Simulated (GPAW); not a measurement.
# Li K ELNES/XANES of LiMoO2 (C2/m) from DFT, part 2 of 4

Aim: the near-edge shape at the Li K edge of LiMoO2 (C2/m), and what the core hole does to it.

GPAW 26.7.0; X-ray absorption from dipole matrix elements to empty bands, plane-wave PAW LDA.

So far. Step 2 (The field without a hole): The mesh shows no gap, so the system is treated as a metal and the core electron is put at the Fermi level (neutral cell). Step 3 (Spectrum without a core hole, Li atom 7): Main maxima below 24 eV (height): 2.5 eV (0.38), 11.1 eV (2.84) and 23.6 eV (0.69). A K edge sees empty p states on the absorber.

**4. Spectrum without a core hole, Li atom 8**

This cheap baseline ignores the attraction of the hole: it shows the absorber's empty states as they are in the ground state. The data set with a hole of occupation 0 only carries the core orbital.

The absorber has 2 O at 1.99 Å and 4 O at 2.31 Å (distorted octahedral, site symmetry 2/m).

File xas.py:

```python
import numpy as np
from ase import Atoms
from ase.parallel import parprint, paropen
from gpaw import GPAW, PW, FermiDirac, Mixer, MixerDif, setup_paths
from gpaw.test import gen
setup_paths.insert(0, '.')
gen('Li', name='nch1s', xcname='LDA', corehole=(1, 0, 0), write_xml=True)
from gpaw.mpi import world
world.barrier()

atoms = Atoms('Mo2O4Li2',
    cell=[[5.260868, -1.555547, 0],
     [5.260868, 1.555547, 0],
     [-0.775951, 0, 4.935877]],
    scaled_positions=[[0.753023, 0.753023, 0.216542],
     [0.246977, 0.246977, 0.783458],
     [0.859403, 0.859403, 0.629079],
     [0.140597, 0.140597, 0.370921],
     [0.613829, 0.613829, 0.858595],
     [0.386171, 0.386171, 0.141405],
     [0, 0, 0],
     [0.5, 0.5, 0.5]],
    pbc=True)
atoms.calc = calc = GPAW(legacy_gpaw=True, mode=PW(500), xc='LDA', setups={7: 'nch1s'},
    kpts={'size': (11, 11, 7), 'gamma': True}, occupations=FermiDirac(0.1),
    charge=0, mixer=Mixer(0.1, 5, 50), maxiter=150,
    convergence={'density': 0.0001}, txt='scf.txt')
energy = atoms.get_potential_energy() + calc.get_reference_energy()
ef = calc.get_fermi_level()
out = dict(energy=energy, fermi=ef, forces=atoms.get_forces().tolist())
parprint(f'all-electron energy {energy:.4f} eV, Fermi level {ef:.4f} eV')
ev = np.array([[calc.get_eigenvalues(k, s) for k in range(len(calc.get_ibz_k_points()))] for s in range(calc.get_number_of_spins())])
out['homo'], out['lumo'], out['counts'] = ev[ev < ef].max(), ev[ev > ef].min(), sorted(set((ev < ef).sum((0, 2)).tolist()))
out['filled'] = (ev[:, 0] < ef).sum(1).tolist()

from ase.units import Ha
from gpaw.xas import dipole_matrix_elements
nb = int(calc.get_number_of_electrons() / 2) + 61
top, nb = nb, nb + 8 + nb // 12
nscf = calc.fixed_density(kpts={'size': (7, 7, 4), 'gamma': True}, nbands=nb,
    convergence={'bands': top, 'eigenstates': 1e-5}, maxiter=60, txt='nscf.txt')
cell = atoms.cell.array
ops = [cell.T @ U.T @ np.linalg.inv(cell.T) for U in nscf.wfs.kd.symmetry.op_scc]
E = np.arange(-25, 34, 0.1)
fwhm = np.interp(E, [4, 25], [0.9, 3.5])
Y, X, zero, highest = 0, 0, 1e9, 1e9
for spin in range(nscf.get_number_of_spins()):
    wfs = nscf.wfs
    A = dipole_matrix_elements(wfs.setups[7])
    eps = np.zeros((wfs.kd.nibzkpts, nb))
    d = np.zeros((3, A.shape[1], wfs.kd.nibzkpts, nb), complex)
    for kpt in wfs.kpt_u:
        if kpt.s == spin and 7 in kpt.P_ani:
            eps[kpt.k] = kpt.eps_n * Ha
            d[:, :, kpt.k] = (kpt.weight * wfs.nspins / 2) ** 0.5 * np.inner(A, kpt.P_ani[7])
    world.sum(eps)
    world.sum(d)
    T = np.einsum('amkn,bmkn->abkn', d, d.conj()).real
    T = sum(np.einsum('ai,ijkn,bj->abkn', R, T, R) for R in ops) / len(ops)
    empty = eps > ef
    zero, highest = min(zero, eps[empty].min()), min(highest, eps[:, top - 1].min())
    lines = [(eps, T, empty)] if spin == 0 else lines + [(eps, T, empty)]
for eps, T, empty in lines:
    f = np.einsum('aakn->akn', T).reshape(3, -1)
    x = eps.ravel() - zero
    w = np.interp(x, E, fwhm) / 2.35482
    g = np.exp(-0.5 * ((E[:, None] - x) / w) ** 2) / (w * (2 * np.pi) ** 0.5)
    Y = Y + (f * empty.ravel()) @ g.T
    X = X + (f * ~empty.ravel()) @ g.T
out.update(E=E.round(2).tolist(), xas=Y.tolist(), xes=X.tolist(), zero=zero, valid=highest - zero, nk=len(eps), nb=nb)
for i in range(0, len(E), 10):
    parprint(f'{E[i]:7.2f}', *(f'{v:10.3e}' for v in Y[:, i]))
import json
with paropen('out.json', 'w') as f:
    json.dump(out, f)
```

Command:

```sh
> OMP_NUM_THREADS=1 mpirun -n 4 gpaw python xas.py
```

Numbers of over 12 decimals in the logs are rounded to 6 here.

The log of the run:

```text
Input parameters:
  convergence: {density: 0.0001}
  kpts: {gamma: True,
         size: (11, 11, 7)}
  maxiter: 150
  mixer: {backend: pulay,
          beta: 0.1,
          method: separate,
          nmaxold: 5,
          weight: 50}
  mode: {ecut: 500.0,
         name: pw}
  occupations: {fixmagmom: False,
                name: fermi-dirac,
                width: 0.1}
  setups: {7: nch1s}

Initialize ...

[...]
*p    :     0.958618
*d    :     0.000000
--------------------------------

Diagonalizing with gridspacing h=0.050

state   all-electron     PAW
-------------------------------
2s:      -0.105610    -0.105589
2p:      -0.041382    -0.041286
*d:                    0.026692
*f:                    0.061621
-------------------------------
all-electron energy -228616.9903 eV, Fermi level 8.6144 eV
[...]
32.00  1.818e-03  2.371e-03  1.474e-03
  33.00  1.627e-03  2.131e-03  1.389e-03
[key lines of the parts left out:]
Converged after 15 iterations.
Dipole moment: (-0.000000, -0.000000, 0.000000) |e|*Ang
Free energy:    -66.549389
Fermi level: 8.61444
```

Run time: 6.5 min. Hardware: 4 MPI ranks of Arm Neoverse N1, shared host; peak memory 0.5 GiB.

The Li K spectrum, Li atom 8, no core hole (energy from the lowest empty level; intensity scaled to a mean of 1 over the first 20 eV; polarised curves are means over the symmetry-equivalent atoms):

| E (eV) | isotropic | ε ∥ x | ε ∥ y | ε ∥ z |
| --- | --- | --- | --- | --- |
| -2.00 | 0.00 | 0.00 | 0.00 | 0.00 |
| -1.25 | 0.00 | 0.00 | 0.00 | 0.00 |
| -0.50 | 0.00 | 0.00 | 0.00 | 0.00 |
| 0.25 | 0.01 | 0.01 | 0.03 | 0.00 |
| 1.00 | 0.07 | 0.09 | 0.06 | 0.05 |
| 1.75 | 0.22 | 0.22 | 0.23 | 0.21 |
| 2.50 | 0.36 | 0.34 | 0.30 | 0.45 |
| 3.25 | 0.12 | 0.14 | 0.09 | 0.13 |
| 4.00 | 0.10 | 0.13 | 0.10 | 0.08 |
| 4.75 | 0.29 | 0.19 | 0.46 | 0.23 |
| 5.50 | 0.63 | 0.41 | 1.10 | 0.38 |
| 6.25 | 0.85 | 0.62 | 1.43 | 0.51 |
| 7.00 | 1.01 | 0.92 | 1.46 | 0.66 |
| 7.75 | 1.21 | 1.61 | 1.16 | 0.86 |
| 8.50 | 1.34 | 1.91 | 1.23 | 0.89 |
| 9.25 | 1.30 | 1.81 | 1.31 | 0.78 |
| 10.00 | 1.41 | 2.14 | 1.39 | 0.71 |
| 10.75 | 1.77 | 2.32 | 2.15 | 0.82 |
| 11.50 | 2.24 | 2.39 | 3.03 | 1.30 |
| 12.25 | 2.40 | 2.21 | 2.79 | 2.19 |
| 13.00 | 2.38 | 1.77 | 1.98 | 3.39 |
| 13.75 | 2.22 | 1.42 | 1.32 | 3.92 |
| 14.50 | 1.77 | 1.24 | 0.90 | 3.17 |
| 15.25 | 1.24 | 1.06 | 0.68 | 1.99 |
| 16.00 | 0.86 | 0.80 | 0.58 | 1.21 |
| 16.75 | 0.66 | 0.55 | 0.56 | 0.87 |
| 17.50 | 0.58 | 0.39 | 0.57 | 0.78 |
| 18.25 | 0.55 | 0.35 | 0.56 | 0.75 |
| 19.00 | 0.53 | 0.39 | 0.51 | 0.69 |
| 19.75 | 0.51 | 0.47 | 0.46 | 0.60 |
| 20.50 | 0.50 | 0.57 | 0.43 | 0.50 |
| 21.25 | 0.49 | 0.64 | 0.40 | 0.43 |
| 22.00 | 0.49 | 0.68 | 0.41 | 0.39 |
| 22.75 | 0.50 | 0.69 | 0.43 | 0.39 |
| 23.50 | 0.52 | 0.68 | 0.48 | 0.41 |
| 24.25 | 0.55 | 0.67 | 0.54 | 0.46 |
| 25.00 | 0.60 | 0.67 | 0.61 | 0.52 |
| 25.75 | 0.65 | 0.67 | 0.67 | 0.59 |
| 26.50 | 0.68 | 0.68 | 0.71 | 0.65 |
| 27.25 | 0.69 | 0.67 | 0.72 | 0.69 |
| 28.00 | 0.68 | 0.64 | 0.70 | 0.69 |
| 28.75 | 0.64 | 0.61 | 0.68 | 0.65 |
| 29.50 | 0.60 | 0.57 | 0.66 | 0.58 |
| 30.25 | 0.56 | 0.54 | 0.65 | 0.50 |
| 31.00 | 0.52 | 0.51 | 0.64 | 0.43 |
| 31.75 | 0.49 | 0.47 | 0.61 | 0.38 |

Main maxima below 24 eV (height): 2.4 eV (0.37), 8.4 eV (1.34) and 12.3 eV (2.40). 

The same matrix elements for filled bands give the Li K emission of Li atom 8 (ground-state approximation; energy from the lowest empty level, largest value 1):

```csv
E (eV),emission
-24.00,0.00
-23.25,0.00
-22.50,0.00
-21.75,0.00
-21.00,0.00
-20.25,0.08
-19.50,0.22
-18.75,0.08
-18.00,0.00
-17.25,0.00
-16.50,0.00
-15.75,0.00
-15.00,0.00
-14.25,0.00
-13.50,0.00
-12.75,0.00
-12.00,0.00
-11.25,0.00
-10.50,0.00
-9.75,0.00
-9.00,0.00
-8.25,0.12
-7.50,0.60
-6.75,0.98
-6.00,0.75
-5.25,0.55
-4.50,0.36
-3.75,0.08
-3.00,0.00
-2.25,0.04
-1.50,0.05
-0.75,0.03
0.00,0.01
0.75,0.00
1.50,0.00
2.25,0.00
3.00,0.00
```

Emission maxima: -19.6 eV (0.23) and -6.6 eV (1.00).

**5. Supercell without a hole, the energy reference**

The photon energy needs a difference of total energies, so the cell and mesh of the coming hole run are first run without a hole.

File scf.py:

```python
import numpy as np
from ase import Atoms
from ase.parallel import parprint, paropen
from gpaw import GPAW, PW, FermiDirac, Mixer, MixerDif, setup_paths
from gpaw.test import gen
setup_paths.insert(0, '.')
gen('Li', name='nch1s', xcname='LDA', corehole=(1, 0, 0), write_xml=True)
from gpaw.mpi import world
world.barrier()

atoms = Atoms('Mo8O16Li8',
    cell=[[4.484917, -1.555547, 4.935877],
     [5.260868, 4.666641, 0],
     [-6.036819, 1.555547, 4.935877]],
    scaled_positions=[[0.67303825, 0.3765115, 0.54350375],
     [0.17303825, 0.3765115, 0.04350375],
     [0.42303825, 0.8765115, 0.79350375],
     [0.92303825, 0.8765115, 0.29350375],
     [0.57696175, 0.1234885, 0.20649625],
     [0.07696175, 0.1234885, 0.70649625],
     [0.32696175, 0.6234885, 0.45649625],
     [0.82696175, 0.6234885, 0.95649625],
     [0.95909175, 0.4297015, 0.66998725],
     [0.45909175, 0.4297015, 0.16998725],
     [0.70909175, 0.9297015, 0.91998725],
     [0.20909175, 0.9297015, 0.41998725],
     [0.29090825, 0.0702985, 0.08001275],
     [0.79090825, 0.0702985, 0.58001275],
     [0.04090825, 0.5702985, 0.33001275],
     [0.54090825, 0.5702985, 0.83001275],
     [0.88966925, 0.3069145, 0.96892575],
     [0.38966925, 0.3069145, 0.46892575],
     [0.63966925, 0.8069145, 0.21892575],
     [0.13966925, 0.8069145, 0.71892575],
     [0.36033075, 0.1930855, 0.78107425],
     [0.86033075, 0.1930855, 0.28107425],
     [0.11033075, 0.6930855, 0.03107425],
     [0.61033075, 0.6930855, 0.53107425],
     [0, 0, 0],
     [0.5, 0, 0.5],
     [0.75, 0.5, 0.25],
     [0.25, 0.5, 0.75],
     [0.625, 0.25, 0.875],
     [0.125, 0.25, 0.375],
     [0.375, 0.75, 0.125],
     [0.875, 0.75, 0.625]],
    pbc=True)
atoms.calc = calc = GPAW(legacy_gpaw=True, mode=PW(500), xc='LDA', setups={24: 'nch1s'},
    kpts={'size': (3, 3, 3), 'gamma': True}, occupations=FermiDirac(0.1),
    charge=0, mixer=Mixer(0.1, 5, 50), maxiter=150,
    convergence={'density': 0.0001}, txt='scf.txt')
energy = atoms.get_potential_energy() + calc.get_reference_energy()
ef = calc.get_fermi_level()
out = dict(energy=energy, fermi=ef, forces=atoms.get_forces().tolist())
parprint(f'all-electron energy {energy:.4f} eV, Fermi level {ef:.4f} eV')
ev = np.array([[calc.get_eigenvalues(k, s) for k in range(len(calc.get_ibz_k_points()))] for s in range(calc.get_number_of_spins())])
out['homo'], out['lumo'], out['counts'] = ev[ev < ef].max(), ev[ev > ef].min(), sorted(set((ev < ef).sum((0, 2)).tolist()))
out['filled'] = (ev[:, 0] < ef).sum(1).tolist()
import json
with paropen('out.json', 'w') as f:
    json.dump(out, f)
```

Command:

```sh
> OMP_NUM_THREADS=1 mpirun -n 4 gpaw python scf.py
```

The log of the run:

```text
Input parameters:
  convergence: {density: 0.0001}
  kpts: {gamma: True,
         size: (3, 3, 3)}
  maxiter: 150
  mixer: {backend: pulay,
          beta: 0.1,
          method: separate,
          nmaxold: 5,
          weight: 50}
  mode: {ecut: 500.0,
         name: pw}
  occupations: {fixmagmom: False,
                name: fermi-dirac,
                width: 0.1}
  setups: {24: nch1s}

Initialize ...

[...]
2s(1) :    -0.105610     0.995217
*s    :     0.894390
2p(0) :    -0.041382     0.995581
*p    :     0.958618
*d    :     0.000000
--------------------------------

Diagonalizing with gridspacing h=0.050

state   all-electron     PAW
-------------------------------
2s:      -0.105610    -0.105589
2p:      -0.041382    -0.041286
*d:                    0.026692
*f:                    0.061621
-------------------------------
all-electron energy -914467.8310 eV, Fermi level 8.6086 eV
[key lines of the parts left out:]
Converged after 18 iterations.
Dipole moment: (0.000000, 0.000000, -0.000000) |e|*Ang
Free energy:   -266.057850
Fermi level: 8.60861
```

Elapsed: 6 min, on 4 MPI ranks; peak memory 0.58 GiB.

Reference energy: -914467.831 eV with the cores included.

(Part 2 of 4 ends here.)

[Banner, clock and machine lines of the logs are left out without a mark of their own.]

[Logs are printed without paths, hosts, clocks, repeated set-up lines and the standing remarks that a program may print on its own settings, such as how far it seeks lower states.]

[Hosts, paths, dates, database ids (printed as entryN), source tags and the programs' standing remarks are cut or masked in the printed files.]

[Lists of maxima count a maximum above −3 eV only where it reaches 4 % of the highest in the window and stands out from its surroundings by 2 % of it (1.5 % where it reaches 55 %); shoulders and weaker maxima are passed over, and of the rest the first, up to two pre-edge ones and the few strongest are named.]
